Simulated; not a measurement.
# fcc Au(111) / fcc Cu(111) interface: specific resistance

How much resistance does one fcc Au(111) / fcc Cu(111) interface add to a current across the layers? Experiment: current-perpendicular-to-plane resistances of sputtered multilayers at 4.2 K give 2AR = 0.3 ± 0.01 fΩ m² (J. Bass, CPP magnetoresistance of magnetic multilayers: a critical review, arXiv:1511.07387 (2015), Table 10). Those interfaces are textured, rough and intermixed over some layers.

Main program and level: unnamed code; plane-wave DFT, PBE, PAW files; ballistic transport by layer matching (Landauer), zero bias, in the first sound run; inputs show where later runs differ.

### 1. Set-up

The cell holds 18 atoms: 9 Au and 9 Cu. Cell: a = 2.720 Å, b = 2.720 Å, c = 40.410 Å, α = 90.0°, β = 90.0°, γ = 120.0°. It derives from Au and Cu. Regions: Au, 9 atoms (9 Au); Cu, 9 atoms (9 Cu). The structure's axis is c.

### 2. Transmission: PBE

Both metals share one in-plane lattice, the mean of the two, each at its own atomic volume. The two leads are named in the middle of each metal, so that only one of the cell's two interfaces is crossed. The mesh across the current, 52×52, is finer than the density's, because channels open and close sharply across the zone. Energies from -0.27 to 0.27 eV in steps of 0.036 eV cover the slope of the Fermi function at 300 K, so the program can form a conductance.

Input file input.yaml:

```yaml
crystal:
  lattice:
    - [2.71996048, 0.0, 0.0]
    - [-1.35998024, 2.355554873, 0.0]
    - [0.0, 0.0, 40.4100037908]
  atoms:
    - { symbol: Au, position: [0.0, 0.0, 0.0247463476] }
    - { symbol: Au, position: [0.3333333333, 0.6666666667, 0.0902426575] }
    - { symbol: Au, position: [0.6666666667, 0.3333333333, 0.1557389674] }
    - { symbol: Au, position: [0.0, 0.0, 0.2212352774] }
    - { symbol: Au, position: [0.3333333333, 0.6666666667, 0.2867315873] }
    - { symbol: Au, position: [0.6666666667, 0.3333333333, 0.3522278972] }
    - { symbol: Au, position: [0.0, 0.0, 0.4177242072] }
    - { symbol: Au, position: [0.3333333333, 0.6666666667, 0.4832205171] }
    - { symbol: Au, position: [0.6666666667, 0.3333333333, 0.548716827] }
    - { symbol: Cu, position: [0.0, 0.0, 0.6042723826] }
    - { symbol: Cu, position: [0.3333333333, 0.6666666667, 0.6498871838] }
    - { symbol: Cu, position: [0.6666666667, 0.3333333333, 0.6955019849] }
    - { symbol: Cu, position: [0.0, 0.0, 0.7411167861] }
    - { symbol: Cu, position: [0.3333333333, 0.6666666667, 0.7867315873] }
    - { symbol: Cu, position: [0.6666666667, 0.3333333333, 0.8323463885] }
    - { symbol: Cu, position: [0.0, 0.0, 0.8779611897] }
    - { symbol: Cu, position: [0.3333333333, 0.6666666667, 0.9235759909] }
    - { symbol: Cu, position: [0.6666666667, 0.3333333333, 0.969190792] }
kpoints:
  mp_grid: { grid: [16, 16, 1] }
hamiltonian:
  xc: pbe
scf:
  occupations: { method: fermi_dirac, width: 0.1 }
output:
  transmission:
    leads: [[3, 4], [12, 13]]
    kmesh: [52, 52]
    e_range: [-0.27, 0.27]
    de: 0.036
  write_potential: true
  write_density: true
  volumetric_format: npy
  elf: true
```

Launch:

```console
$ dft run input.yaml --threads 4 --pin off --max-ram 15360MiB --backend cpu --events-out ev --progress --plain --runs-dir out
```

Numbers of over 12 decimals in the logs are rounded to 6 here.

What it wrote:

```text
Engine: dft, aarch64-unknown-linux-gnu
Pseudopotentials: kind: paw
Pseudopotential: Au, paw, valence charge 19, recommended cutoff 420 eV (normal), Au.paw
Pseudopotential: Cu, paw, valence charge 19, recommended cutoff 420 eV (normal), Cu.paw
Functional definition: PBE
  parameter kappa = 0.804
  parameter beta = 0.066725
  exchange = pbe_x(kappa = kappa, mu = beta*pi^2/3)
  correlation = pbe_c(beta = beta)
Crystal: 18 atoms, lattice volume = 258.908 Å³
Basis set: ecut = 420 eV, 5109 PW (Γ)
Bands: 206, of which v1, the nominal top of the filled ones, is band 171 counted from 1 (170 counted from 0)
Symmetry: 12 space group operations
Space group: P-3m1 (ITA 164), of the structure as read, at distance tolerance 6.4e-5 Å
k-points: 30 of 256
Non-local potential: Au, projectors of the file, l = 0: 3, l = 1: 2, l = 2: 2, l = 3: 1
Non-local potential: Cu, projectors of the file, l = 0: 3, l = 1: 2, l = 2: 3, l = 3: 1
PAW form: soft (Blöchl's): semilocal exchange-correlation on the pseudo side does not see the compensation charge
PAW one-centre angular grid: Au, 590 points (default); XC on 64 Gauss nodes
PAW one-centre angular grid: Cu, 590 points (default); XC on 64 Gauss nodes
Initial density: superposition of atomic densities (neutral atoms: chi_scale 0, normalization atom), corrected by the library's trained network
Initial wavefunctions: pseudopotential atomic-orbital guess
Functional: x = pbe(κ = 0.804, μ = 0.219515), c = pbe(β = 0.066725)
SCF iter   1: F=—  HF=-177968.451252 eV  |F-HF|=—  |Δ(HF+E_count)|=         —  Δρ=4.01e-3  dr2=1.55e0  ethr=1.77e-3  ⟨swp⟩=5.0  Hψ=19523  notcnv=0  defer=417
preconditioner: auto → Kerker (q_TF=auto, 2.858 Å⁻¹)  [metal: Δε(μ)=0.043 eV  Ē_g=10.755 eV  σ=0.100 eV  W_gap=0.11  n_scr=114 (ndim 8)  ℏωp=32.5 eV  f_vac=0.000  D(μ)=4.98/eV (n_scr^D=24)]
SCF iter   2: F=—  HF=-177968.448672 eV  |F-HF|=—  |Δ(HF+E_count)|=   2.58e-3  Δρ=1.82e-3  dr2=8.64e-1  ethr=4.52e-4  ⟨swp⟩=1.1  Hψ=7117  notcnv=0  defer=448
SCF iter   3: F=—  HF=-177968.444402 eV  |F-HF|=—  |Δ(HF+E_count)|=   4.27e-3  Δρ=2.35e-3  dr2=2.74e-1  ethr=2.52e-4  ⟨swp⟩=1.0  Hψ=5527  notcnv=0  defer=448
SCF iter   4: F=—  HF=-177968.440790 eV  |F-HF|=—  |Δ(HF+E_count)|=   3.61e-3  Δρ=7.24e-4  dr2=1.63e-2  ethr=8.01e-5  ⟨swp⟩=1.0  Hψ=5527  notcnv=0  defer=448
SCF iter   5: F=—  HF=-177968.440782 eV  |F-HF|=—  |Δ(HF+E_count)|=   8.58e-6  Δρ=1.38e-4  dr2=3.47e-3  ethr=4.75e-6  ⟨swp⟩=1.0  Hψ=5527  notcnv=0  defer=448
SCF iter   6: F=—  HF=-177968.440746 eV  |F-HF|=—  |Δ(HF+E_count)|=   3.53e-5  Δρ=9.73e-5  dr2=3.76e-4  ethr=1.01e-6  ⟨swp⟩=1.0  Hψ=5527  notcnv=0  defer=448
SCF iter   7: F=—  HF=-177968.440735 eV  |F-HF|=—  |Δ(HF+E_count)|=   1.10e-5  Δρ=1.33e-4  dr2=3.09e-4  ethr=1.10e-7  ⟨swp⟩=2.1  Hψ=8610  notcnv=0  defer=448
SCF iter   8: F=—  HF=-177968.440747 eV  |F-HF|=—  |Δ(HF+E_count)|=   1.14e-5  Δρ=4.19e-5  dr2=5.31e-5  ethr=9.02e-8  ⟨swp⟩=1.4  Hψ=5673  notcnv=0  defer=448
SCF iter   9: F=—  HF=-177968.441179 eV  |F-HF|=—  |Δ(HF+E_count)|=   4.32e-4  Δρ=1.43e-5  dr2=2.13e-5  ethr=1.55e-8  ⟨swp⟩=1.0  Hψ=5953  notcnv=0  defer=477
SCF iter  10: F=—  HF=-177968.441178 eV  |F-HF|=—  |Δ(HF+E_count)|=   5.53e-7  Δρ=4.88e-6  dr2=1.73e-6  ethr=6.22e-9  ⟨swp⟩=1.0  Hψ=5527  notcnv=0  defer=477
SCF iter  11: F=—  HF=-177968.441178 eV  |F-HF|=—  |Δ(HF+E_count)|=   3.30e-8  Δρ=4.00e-6  dr2=3.07e-7  ethr=5.07e-10  ⟨swp⟩=1.8  Hψ=5708  notcnv=0  defer=477
SCF iter  12: F=-177968.441178 eV  HF=-177968.441178 eV  |F-HF|=1.05e-7  |Δ(HF+E_count)|=   1.04e-8  Δρ=3.53e-6  dr2=9.90e-8  ethr=2.92e-11  ⟨swp⟩=9.3  Hψ=22946  notcnv=0
SCF 1 converged in 12 iterations: F = -177968.441178 eV  dr2 = 9.90e-8
  greatest PAW one-centre occupation: 1.000 electrons in one spin orbital (limit 2), on the Au atom at site 8 (counted from 0), in its partial waves of l = 0
transmission: 757 of 7560 steps passed
transmission: 1515 of 7560 steps passed
[...]
transmission: 7560 of 7560 steps passed
SCF converged after 12 iterations
Free energy (F): -177968.441178 eV
Harris-Foulkes:  -177968.441178 eV  (|F-HF|=1.05e-7)
Internal energy: -177968.278753 eV  (E = F + TS)
E sigma→0 (E₀):  -177968.359966 eV
Entropy (-TS):   -0.162426 eV (-9.024 meV/atom)
Fermi energy:    19.164210 eV
--- Per-component energies (eV) ---
  E_band       = -4964.682063
  E_kinetic    = 8158.034422
  E_local      = -140310.849488  (includes V_loc(G=0)·N_el)
  E_nonlocal   = 4179.445947
  E_hartree    = 66931.319678
  E_xc         = -2864.560648
  E_vxc        = -3526.184579  (∫ρ·V_xc dr)
  E_paw        = -102330.236574  (= ΣΔE_a)
  E_vpaw       = -7327.722415  (= ΣTr[D̂ρ^β])
  E_aug_tail   = 0.015386  (compensation charges beyond the density's cutoff)
  E_ewald      = -11731.447475
  E_smearing   = -0.162426  (= −TS)
  E_closure    = 0.000000  (closes the sum)
  Σ components = -177968.441178   (vs F -177968.441178, Δ=0.00e0)
--- Band table (eV; the first three rows and the last of 30) ---
  k-point 0: bands = [... 167 lower, 17.0948, 17.0948, 17.1701, 17.1701, 17.4245, 17.4245, 17.4408, 17.6180, ... 31 higher]
  k-point 1: bands = [... 167 lower, 17.1047, 17.1801, 17.2056, 17.3512, 17.4302, 17.5095, 17.5522, 17.6227, ... 31 higher]
  k-point 2: bands = [... 167 lower, 17.1451, 17.2057, 17.3066, 17.3821, 17.4456, 17.6359, 17.7209, 17.7543, ... 31 higher]
  k-point 29: bands = [... 167 lower, 21.6991, 21.8241, 22.0595, 22.2543, 22.4005, 22.4031, 22.5746, 22.7825, ... 31 higher]
--- Transmission ---
  basis      : 55 plane waves across, 30 finite elements along
  points     : 252, standing for a mesh of 52 x 52
  filling    : by the input's occupations and mesh, since the crystals that have channels conduct as metals do. If one of these is a semiconductor, that mesh has misplaced its level
  energies   : 16 from -0.270000 to 0.270000 eV about the Fermi level, 0.036000 eV apart; the leads are filled to 0.000000 eV, and channels, transmission and decay are at 0.018000 eV
  crystal 0  : Au1, at the sites [3, 4], period 2.6467 Å, over 23.82 Å; its Hamiltonian steps by up to 2.2 meV
    offset         : up to 0.0000 Å between an atom of the period and one for which it stands
    filled         : 22.7 meV under the level at which it is neutral
    channels       : 6.556953e-1 a spin
    conductance    : 7.9130e14 S/m² at 300 K; may be off by some 0.0 % by where its bands' edges are placed, 1.6 % from the k-mesh, 0.2 % from the distance to neutral
    slowest decay  : 0.0112 /Å at (0.0769, 0.0577)
  crystal 1  : Cu1, at the sites [12, 13], period 1.8433 Å, over 16.59 Å; its Hamiltonian steps by up to 7.2 meV
    offset         : up to 0.0000 Å between an atom of the period and one for which it stands
    filled         : 6.9 meV over the level at which it is neutral
    channels       : 9.134615e-1 a spin
    conductance    : 1.1040e15 S/m² at 300 K; may be off by some 0.0 % by where its bands' edges are placed, 1.1 % from the k-mesh, 0.0 % from the distance to neutral
    slowest decay  : 0.2376 /Å at (0.2885, 0.2885)
  junction   : crystal 0 to crystal 1, 12.21 to 30.17 Å
    transmission   : 6.159928e-1 a spin
    conductance    : 7.4217e14 S/m² at 300 K (7.5021e14 on every other point, 7.4217e14 on every other energy)
    error estimate : 0.0 % from the energy spacing and 0.0 % from band edges of the leads and from resonances (wavevectors taken as independent; lower de), 1.7 % from the k-mesh, 0.4 % from the steps of its leads' Hamiltonians or their offsets (lay more layers), 0.1 % from the distance to neutral
    resistance     : 2.6258e-4 Ω µm² beyond half of each lead's own
```

Wall time 2 min (4 threads of Arm Neoverse V1, shared host); peak memory 1.9 GiB; 7.4 min of CPU time.

This step gave:

* free energy: -177968.4412 eV
* energy at zero smearing: -177968.3600 eV
* Fermi energy: 19.16 eV
* cell area: 6.407 Å²
* step of the lead's potential: 2.2 meV
* ballistic conductance of the lead: 7.91e14 S/m²
* estimated errors of the lead's conductance: 0, 1.6, 0.2 % (band edges, k-mesh, distance from neutral)
* lead conductance per cell: 0.6543 G₀
* step of the upper lead's potential: 7.2 meV
* ballistic conductance of the upper lead: 1.10e15 S/m²
* conductance of the junction: 7.42e14 S/m²
* junction conductance per cell: 0.6137 G₀
* estimated errors of the junction's conductance: 0, 0, 1.7, 0.4, 0.1 % (energy step, band edges, k-mesh, leads' steps, distance from neutral)
* area resistance that the stack adds (contact term taken off, spin by spin): 0.2626 fΩ m²

Per spin. Transmission, zone mean against energy, zero at the Fermi level:

```
energy (eV)  transmission, zone mean
     -0.270                    0.591
     -0.234                    0.592
     -0.198                    0.595
     -0.162                    0.594
     -0.126                    0.600
     -0.090                    0.604
     -0.054                    0.608
     -0.018                    0.616
      0.018                    0.616
      0.054                    0.615
      0.090                    0.614
      0.126                    0.614
      0.162                    0.618
      0.198                    0.617
      0.234                    0.620
      0.270                    0.623
```

Per spin. The open channels, zone mean by energy, zero at the Fermi level:

```
energy (eV)   lead  upper lead
     -0.270  0.622       0.880
     -0.234  0.622       0.880
     -0.198  0.631       0.880
     -0.162  0.627       0.893
     -0.126  0.636       0.911
     -0.090  0.642       0.911
     -0.054  0.647       0.911
     -0.018  0.660       0.913
      0.018  0.656       0.913
      0.054  0.656       0.913
      0.090  0.656       0.913
      0.126  0.656       0.913
      0.162  0.669       0.929
      0.198  0.665       0.942
      0.234  0.669       0.942
      0.270  0.673       0.942
```

Transmission over k1 and k2. At -0.0180 eV from the Fermi level (the log's summary may quote the solved energy on the other side of it).

Ten even steps from '_' (0.000) to '@' (0.993), each cell a mean:
```
%%@@@@%%++++++++==++++++%%@@@@@@**________________________::
==@@@@@@@@@@@@@@@@@@@@@@@@@@@@@@@@--________________________
..@@@@@@@@@@@@@@@@@@@@@@@@@@@@@@@@@@--______________________
__%%@@@@@@@@@@@@@@@@@@@@@@@@@@@@@@@@@@==____________________
__%%@@@@@@@@@@@@@@@@@@@@@@@@@@@@@@@@@@@@##..________________
__##@@@@@@@@@@@@@@@@@@@@@@@@@@@@@@@@@@@@@@%%::______________
__%%@@@@@@@@@@@@@@@@@@@@@@@@@@@@@@@@@@@@@@@@@@++____________
__%%@@@@@@@@@@%%@@@@@@@@@@@@@@@@@@@@@@@@@@@@@@@@##..________
..@@@@@@@@@@@@%%@@@@@@++______::%%@@@@@@@@@@@@@@@@@@==..____
++@@@@@@@@@@@@@@@@@@@@==__________++@@@@@@@@@@@@@@@@@@%%==::
@@@@@@@@@@@@@@@@@@@@@@++____________--@@@@@@@@@@@@@@@@@@@@@@
##%%@@@@@@@@@@@@@@@@@@@@==____________@@@@@@@@@@@@@@@@@@@@@@
____::##@@@@@@@@@@@@@@@@@@**..________%%@@@@@@@@@@@@@@@@@@@@
________::%%@@@@@@@@@@@@@@@@@@====--==@@@@@@@@@@@@@@@@@@@@==
____________**@@@@@@@@@@@@@@@@@@@@@@@@@@@@@@@@@@@@@@@@@@@@==
______________==@@@@@@@@@@@@@@@@@@@@@@@@@@@@@@@@@@@@@@@@@@--
________________..%%@@@@@@@@@@@@@@@@@@%%@@@@@@@@@@@@@@@@@@--
____________________**@@@@@@@@@@@@@@@@@@@@@@@@@@@@@@@@@@@@==
______________________--@@@@@@@@@@@@@@@@@@@@@@@@@@@@@@@@@@==
________________________==@@@@@@@@@@@@@@@@@@@@@@@@@@@@@@@@%%
..________________________--@@@@@@@@@@@@@@@@@@@@@@@@@@@@@@@@
%%--______________________..@@@@%%++::..............::++**@@
```
Columns: k1 (b1) from -0.5 to 0.481; rows upwards: k2 (b2) from -0.5 to 0.481.

Open channels over k1 and k2. At -0.0180 eV from the Fermi level (the log's summary may quote the solved energy on the other side of it).

Ten even steps from '0' (0.00) to '9' (1.00), each cell a mean:
```
999955555555999970000000000002
599999999999999994000000000000
299999999999999999400000000000
089999999999999999940000000000
089999999999999999997100000000
089999999999999999999920000000
089999999999999999999995000000
089999999999999999999999710000
299999999995000289999999995100
899999999995000006999999999962
999999999995000000399999999999
989999999999400000099999999999
103899999999971000099999999999
000028999999999444499999999994
000000699999999999999999999994
000000049999999999999999999994
000000002899999999999999999994
000000000069999999999999999994
000000000003999999999999999994
000000000000599999999999999999
300000000000059999999999999999
941000000000039997311111113589
```
Columns: k1 (b1) from -0.5 to 0.481; rows upwards: k2 (b2) from -0.5 to 0.481.

Electrostatic potential energy in the ca plane at fractional y = 0.000, with atoms of Au and Cu within 0.2 Å of it. With pseudopotentials it is smooth inside the atoms' cores, unlike the true potential.

Ten even steps from '0' (-32 eV) to '9' (22 eV), each cell a mean:
```
99610016999999999999999610048999999999610048
99841148999888999988899842479999999999852379
99986689998657999865689987899878998789987899
99999999997435899853589999999766887668999999
99998889998546899854589999999867898679999999
99863358998778999977799864689988999889865589
99720027999999999998999720159999999999720159
99610005999999999999999500048999999999500038
```
Columns run along c (16.0 Å, from fractional 0.38 to 0.77 of the cell; values clipped at the 3rd and 97th percentile), rows up along a (2.7 Å). Atoms in or near the plane, at fractional coordinates: Au at (0.42, 0.00), Cu at (0.60, 0.00), Cu at (0.74, 0.00).

Valence density in the ca plane at fractional y = 0.000, with atoms of Au and Cu within 0.2 Å of it. It is the smooth field of the valence electrons, not physical close to the nuclei.

Ten steps, logarithmic in the rise over the least value, from '0' (0 e/Å³) to '9' (55 e/Å³), each cell a mean:
```
00246652000000000000000268730000000000268730
00134431000111000011100134310000000000134410
00012210001221000122210001100011000110001100
00000000001332100123210000000121001210000000
00001100001232100123210000000111001110000000
00023321000111000011100013210000000000013210
00145642000000000000000157620000000000157620
00256652000000000000000279830000000000279840
```
Columns run along c (16.0 Å, from fractional 0.38 to 0.77 of the cell), rows up along a (2.7 Å). Atoms in or near the plane, at fractional coordinates: Au at (0.42, 0.00), Cu at (0.60, 0.00), Cu at (0.74, 0.00).

ELF in the ca plane at fractional y = 0.000, with atoms of Au and Cu within 0.2 Å of it. It is the smooth field of the valence electrons, not physical close to the nuclei.

Ten even steps from '0' (0.11) to '9' (0.88), each cell a mean:
```
01357753101111000011110037411211111111037511
00245542101221100122111012101100110011012101
10123321012332100133321000011000110001100011
10011110012443201234321111111000110000111111
10112211012343200234321100111000110000110111
10134432001222100122211001111000110001101101
01356653101111000111110024311111111111024311
01357753101111000011110049611211111121149710
```
Columns run along c (16.0 Å, from fractional 0.38 to 0.77 of the cell), rows up along a (2.7 Å). Atoms in or near the plane, at fractional coordinates: Au at (0.42, 0.00), Cu at (0.60, 0.00), Cu at (0.74, 0.00).

The larger of the two leads' potential steps is 7.2 meV from period to period, small in itself. The program estimates the junction's conductance to 1.7 % from the k-mesh, 0.1 % from the leads' distance from neutral and 0.4 % from their steps.

### 3. Resistance: PBE

This step: plane-wave DFT, PBE, PAW files; ballistic transport by layer matching (Landauer), zero bias; specific resistance of one interface, 1/T less the mean of the leads' 1/N.

Numbers from this step:

```
area resistance                                           : 0.2633 fΩ m²
T over the leads' mean channel count                      : 0.7828
twice the interface resistance (2AR, or 2AR* for magnets) : 0.5265 fΩ m²
```

Twice the interface resistance is 0.527 fΩ m² here, against 0.3 measured.

By hand, with T and the leads' channels N averaged over the energies near the Fermi level: RA = A (h/2e²)(1/T − ½[1/N₁ + 1/N₂]) = 6.407×10⁻²⁰ m² × 12 906 Ω × (1/0.6135 − ½[1/0.6546 + 1/0.9129]) = 0.263 fΩ m².

(Continued in part 2 of 3.)

[Logs are printed without paths, hosts, clocks, repeated set-up lines and the standing remarks that a program may print on its own settings, such as how far it seeks lower states.]

[Hosts, paths, dates, database ids (printed as entryN), source tags and the programs' standing remarks are cut or masked in the printed files.]
